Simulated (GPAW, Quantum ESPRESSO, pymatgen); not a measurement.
# Which functional reproduces the cell of TiC (Khamrabaevite)?, part 2 of 2

The experiment: a structure determination of TiC (Khamrabaevite) (Acta Chemica Scandinavica A 32 89 1978; from the Crystallography Open Database) gives coordinates of symmetry Fm-3m and, in the standard setting, a = 4.3280 Å; the temperature isn't stated. Of 1 other database entry left by a screen for date, conditions and known doubts (one for each paper, copies merged, outliers from papers on other subjects dropped), 1 agrees within 0.3 % on the edges; its volume differs by -0.7 %. The calculations give a static lattice, without the thermal and zero-point expansion that the measured cell holds, so a cell somewhat smaller than measured can be the better one. How near does each level of theory come, and at what cost?

Plane-wave DFT relaxations.

So far, conv a (Å): step 2 (PBE, the base run (Quantum ESPRESSO, GBRV 1.5 ultrasoft)) 4.33; step 3 (PBEsol) 4.29; step 4 (LDA) 4.26; step 6 (rVV10) 4.36.

### 7. rev-vdW-DF2

Level of this step: DFT, rev-vdW-DF2, plane waves, GBRV 1.5 ultrasoft potentials, scalar-relativistic, no spin, cell and ions relaxed at zero pressure, no thermal or zero-point expansion (Quantum ESPRESSO).

rev-vdW-DF2 pairs the second vdW-DF kernel with a softer exchange; it runs on the PBE potentials.

The input, pw.in:

```
&control
  calculation = 'vc-relax'
  pseudo_dir = './'
  outdir = './tmp'
  disk_io = 'none'
  tstress = .true.
  tprnfor = .true.
  forc_conv_thr = 3.89e-04
  etot_conv_thr = 1.0e-4
  nstep = 60
/
&system
  ibrav = 0
  nat = 2
  ntyp = 2
  ecutwfc = 40
  ecutrho = 240
  occupations = 'smearing'
  smearing = 'fd'
  degauss = 0.00367
  input_dft = 'vdw-df2-b86r'
/
&electrons
  conv_thr = 1.0e-08
  mixing_beta = 0.4
  electron_maxstep = 120
/
&ions
/
&cell
  press_conv_thr = 0.15
/
ATOMIC_SPECIES
  Ti 47.867 ti_pbe_v1.4.uspp.F.UPF
  C 12.011 c_pbe_v1.2.uspp.F.UPF
CELL_PARAMETERS angstrom
  0.00000000 2.16400000 2.16400000
  2.16400000 0.00000000 2.16400000
  2.16400000 2.16400000 0.00000000
ATOMIC_POSITIONS crystal
  Ti 0.00000000 0.00000000 0.00000000
  C 0.50000000 0.50000000 0.50000000
K_POINTS automatic
  13 13 13 0 0 0
```

Started as:

```bash
OMP_NUM_THREADS=1 mpirun -n 4 pw.x -nk 4 -in pw.in > pw.x.log
```

The log of the run:

```text
[banner, memory and clock lines left out]
Program PWSCF v.7.5 starts

          URL

     IMPORTANT: XC functional enforced from input :
     Exchange-correlation= VDW-DF2-B86R
                           (   1   4  26   0   2   0   0)
     Any further DFT definition will be discarded
     Please, verify this is what you really want

     Message from routine setup:
     using ibrav=0 with symmetry is DISCOURAGED, use correct ibrav instead

[...]
-0.00000000  -0.00000000   0.00000063           -0.00       -0.00        0.09

     Message from routine punch:
     Nothing written, as per user request (disk_io='none')

     [... timings left out ...]
Note: The following floating-point exceptions are signalling: IEEE_UNDERFLOW_FLAG
Note: The following floating-point exceptions are signalling: IEEE_UNDERFLOW_FLAG
Note: The following floating-point exceptions are signalling: IEEE_UNDERFLOW_FLAG
Note: The following floating-point exceptions are signalling: IEEE_UNDERFLOW_FLAG
[key lines of the parts left out:]
!    total energy              =    -130.92727934 Ry
the Fermi energy is    14.8293 ev
convergence has been achieved in  13 iterations
```

Run time: 25 s. Hardware: 4 MPI ranks of Arm Neoverse V2, shared host; peak memory 0.26 GiB.

Conventional cell: a = 4.3177 Å (-0.24 %); volume 10.062 Å³ an atom.

rev-vdW-DF2: volume error -0.7 %, against +0.3 % for PBE; the edges move by 0.33 % at most.

### 8. PBE (QE, PseudoDojo)

Quantum ESPRESSO runs PBE again with another set of potentials, PseudoDojo 0.4.1 norm-conserving, and a cutoff of 1143 eV that wasn't tested.

Edit pw.in of step 7 so:

```diff
@@ -15,4 +15,4 @@
   ntyp = 2
-  ecutwfc = 40
-  ecutrho = 240
+  ecutwfc = 84
+  ecutrho = 336
   occupations = 'smearing'
@@ -20,3 +20,2 @@
   degauss = 0.00367
-  input_dft = 'vdw-df2-b86r'
 /
@@ -33,4 +32,4 @@
 ATOMIC_SPECIES
-  Ti 47.867 ti_pbe_v1.4.uspp.F.UPF
-  C 12.011 c_pbe_v1.2.uspp.F.UPF
+  Ti 47.867 Ti.upf
+  C 12.011 C.upf
 CELL_PARAMETERS angstrom
```

The log of the run:

```text
[banner, memory and clock lines left out]
Program PWSCF v.7.5 starts

          URL

     Message from routine setup:
     using ibrav=0 with symmetry is DISCOURAGED, use correct ibrav instead

     G-vector sticks info

     bravais-lattice index     =            0
     lattice parameter (alat)  =       5.7832  a.u.
     unit-cell volume          =     136.7724 (a.u.)^3
     number of atoms/cell      =            2
[...]
Total force =     0.000000     Total SCF correction =     0.000000

     Computing stress (Cartesian axis) and pressure

          total   stress  (Ry/bohr**3)                   (kbar)     P=        0.02
[...]
-0.00000000   0.00000015   0.00000000           -0.00        0.02        0.00
  -0.00000000   0.00000000   0.00000015           -0.00        0.00        0.02

     Message from routine punch:
     Nothing written, as per user request (disk_io='none')

     [... timings left out ...]
[key lines of the parts left out:]
!    total energy              =    -130.88180994 Ry
the Fermi energy is    14.7279 ev
convergence has been achieved in  15 iterations
```

The job ended after 24 s (4 MPI ranks; peak memory 0.23 GiB; 98 s of CPU time).

Conventional cell: a = 4.3332 Å (+0.12 %); volume 10.171 Å³ an atom.

PBE (QE, PseudoDojo): volume error +0.4 %, against +0.3 % for PBE; the edges move by 0.02 % at most.

### 9. PBE-D3(BJ)

A dispersion term is added to PBE, to see how much it pulls the cell in.

Edit pw.in of step 8 so:

```diff
@@ -15,4 +15,4 @@
   ntyp = 2
-  ecutwfc = 84
-  ecutrho = 336
+  ecutwfc = 40
+  ecutrho = 240
   occupations = 'smearing'
@@ -20,2 +20,5 @@
   degauss = 0.00367
+  vdw_corr = 'dft-d3'
+  dftd3_version = 4
+  dftd3_threebody = .false.
 /
@@ -32,4 +35,4 @@
 ATOMIC_SPECIES
-  Ti 47.867 Ti.upf
-  C 12.011 C.upf
+  Ti 47.867 ti_pbe_v1.4.uspp.F.UPF
+  C 12.011 c_pbe_v1.2.uspp.F.UPF
 CELL_PARAMETERS angstrom
```

The log of the run:

```text
[banner, memory and clock lines left out]
Program PWSCF v.7.5 starts

          URL

     Message from routine setup:
     using ibrav=0 with symmetry is DISCOURAGED, use correct ibrav instead

     G-vector sticks info

     bravais-lattice index     =            0
     lattice parameter (alat)  =       5.7832  a.u.
     unit-cell volume          =     136.7724 (a.u.)^3
     number of atoms/cell      =            2
[...]
0.00000000   0.00000000  -0.00000097            0.00        0.00       -0.14

     Message from routine punch:
     Nothing written, as per user request (disk_io='none')

     [... timings left out ...]
Note: The following floating-point exceptions are signalling: IEEE_UNDERFLOW_FLAG
Note: The following floating-point exceptions are signalling: IEEE_UNDERFLOW_FLAG
Note: The following floating-point exceptions are signalling: IEEE_UNDERFLOW_FLAG
Note: The following floating-point exceptions are signalling: IEEE_UNDERFLOW_FLAG
[key lines of the parts left out:]
!    total energy              =    -130.92924772 Ry
the Fermi energy is    15.2349 ev
convergence has been achieved in  15 iterations
```

Run time: 10 s. Hardware: 4 MPI ranks; peak memory 0.26 GiB.

Conventional cell: a = 4.2904 Å (-0.87 %); volume 9.872 Å³ an atom.

PBE-D3(BJ): volume error -2.6 %, against +0.3 % for PBE; the edges move by 0.96 % at most.

### 10. Side by side

```
                 run  Δa (%)  ΔV (%)  wall time
                 PBE   +0.10    +0.3       10 s
              PBEsol   -0.81    -2.4       11 s
                 LDA   -1.53    -4.5       11 s
               rVV10   +0.65    +1.9       14 s
         rev-vdW-DF2   -0.24    -0.7       25 s
PBE (QE, PseudoDojo)   +0.12    +0.4       24 s
          PBE-D3(BJ)   -0.87    -2.6       10 s
```

Quantum ESPRESSO times are on 4 MPI ranks of Arm Neoverse V2, shared host.

### 11. Summary of results

```json
{"measured volume": "10.134 Å³ an atom", "range over the levels shown, base settings": "-4.5 to +1.9 %", "a, PBE": "4.3322 Å (measured 4.3280 Å)"}
```

Among the levels shown here at base settings, second runs of a level in another program or with other potentials apart, nearest the measured volume is PBE (+0.3 %) and furthest LDA (-4.5 %). Thermal and zero-point motion add to the measured volume, from a few tenths of a percent in stiff or open networks to a few percent in soft salts, soft metals and crystals of the lightest elements, and a static lattice lacks it, so the fair target lies somewhat below the measured value, by an amount that wasn't calculated. The other entries differ from the reference by up to 0.7 % in volume. The order among levels that lie close together is therefore not settled, and convergence was looked at for the base level at most. LDA and PBE bracket the measured volume, as they mostly do. Dispersion changes the volume by -2.9 points in PBE-D3(BJ). PBE (QE, PseudoDojo) lands +0.1 points from the PBE run with GBRV potentials; its own cutoff and mesh weren't tested. Carbides, nitrides and borides of transition metals are often short of the light element, which shifts the measured edge. Among the Quantum ESPRESSO levels shown, wall times run from 10 s (PBE) to 25 s (rev-vdW-DF2); they depend on the number of relaxation steps and on a shared host as well as on the functional. The series held 11 more runs that this account leaves out, of which 2 used unsound settings on purpose. Further levels at base settings are among them, so «nearest», «furthest» and the ranges hold for the levels shown alone.

[Logs are printed without paths, hosts, clocks, repeated set-up lines and the standing remarks that a program may print on its own settings, such as how far it seeks lower states.]

[Hosts, paths, dates, database ids (printed as entryN), source tags and the programs' standing remarks are cut or masked in the printed files.]

[Quantum ESPRESSO's closing line is left out.]
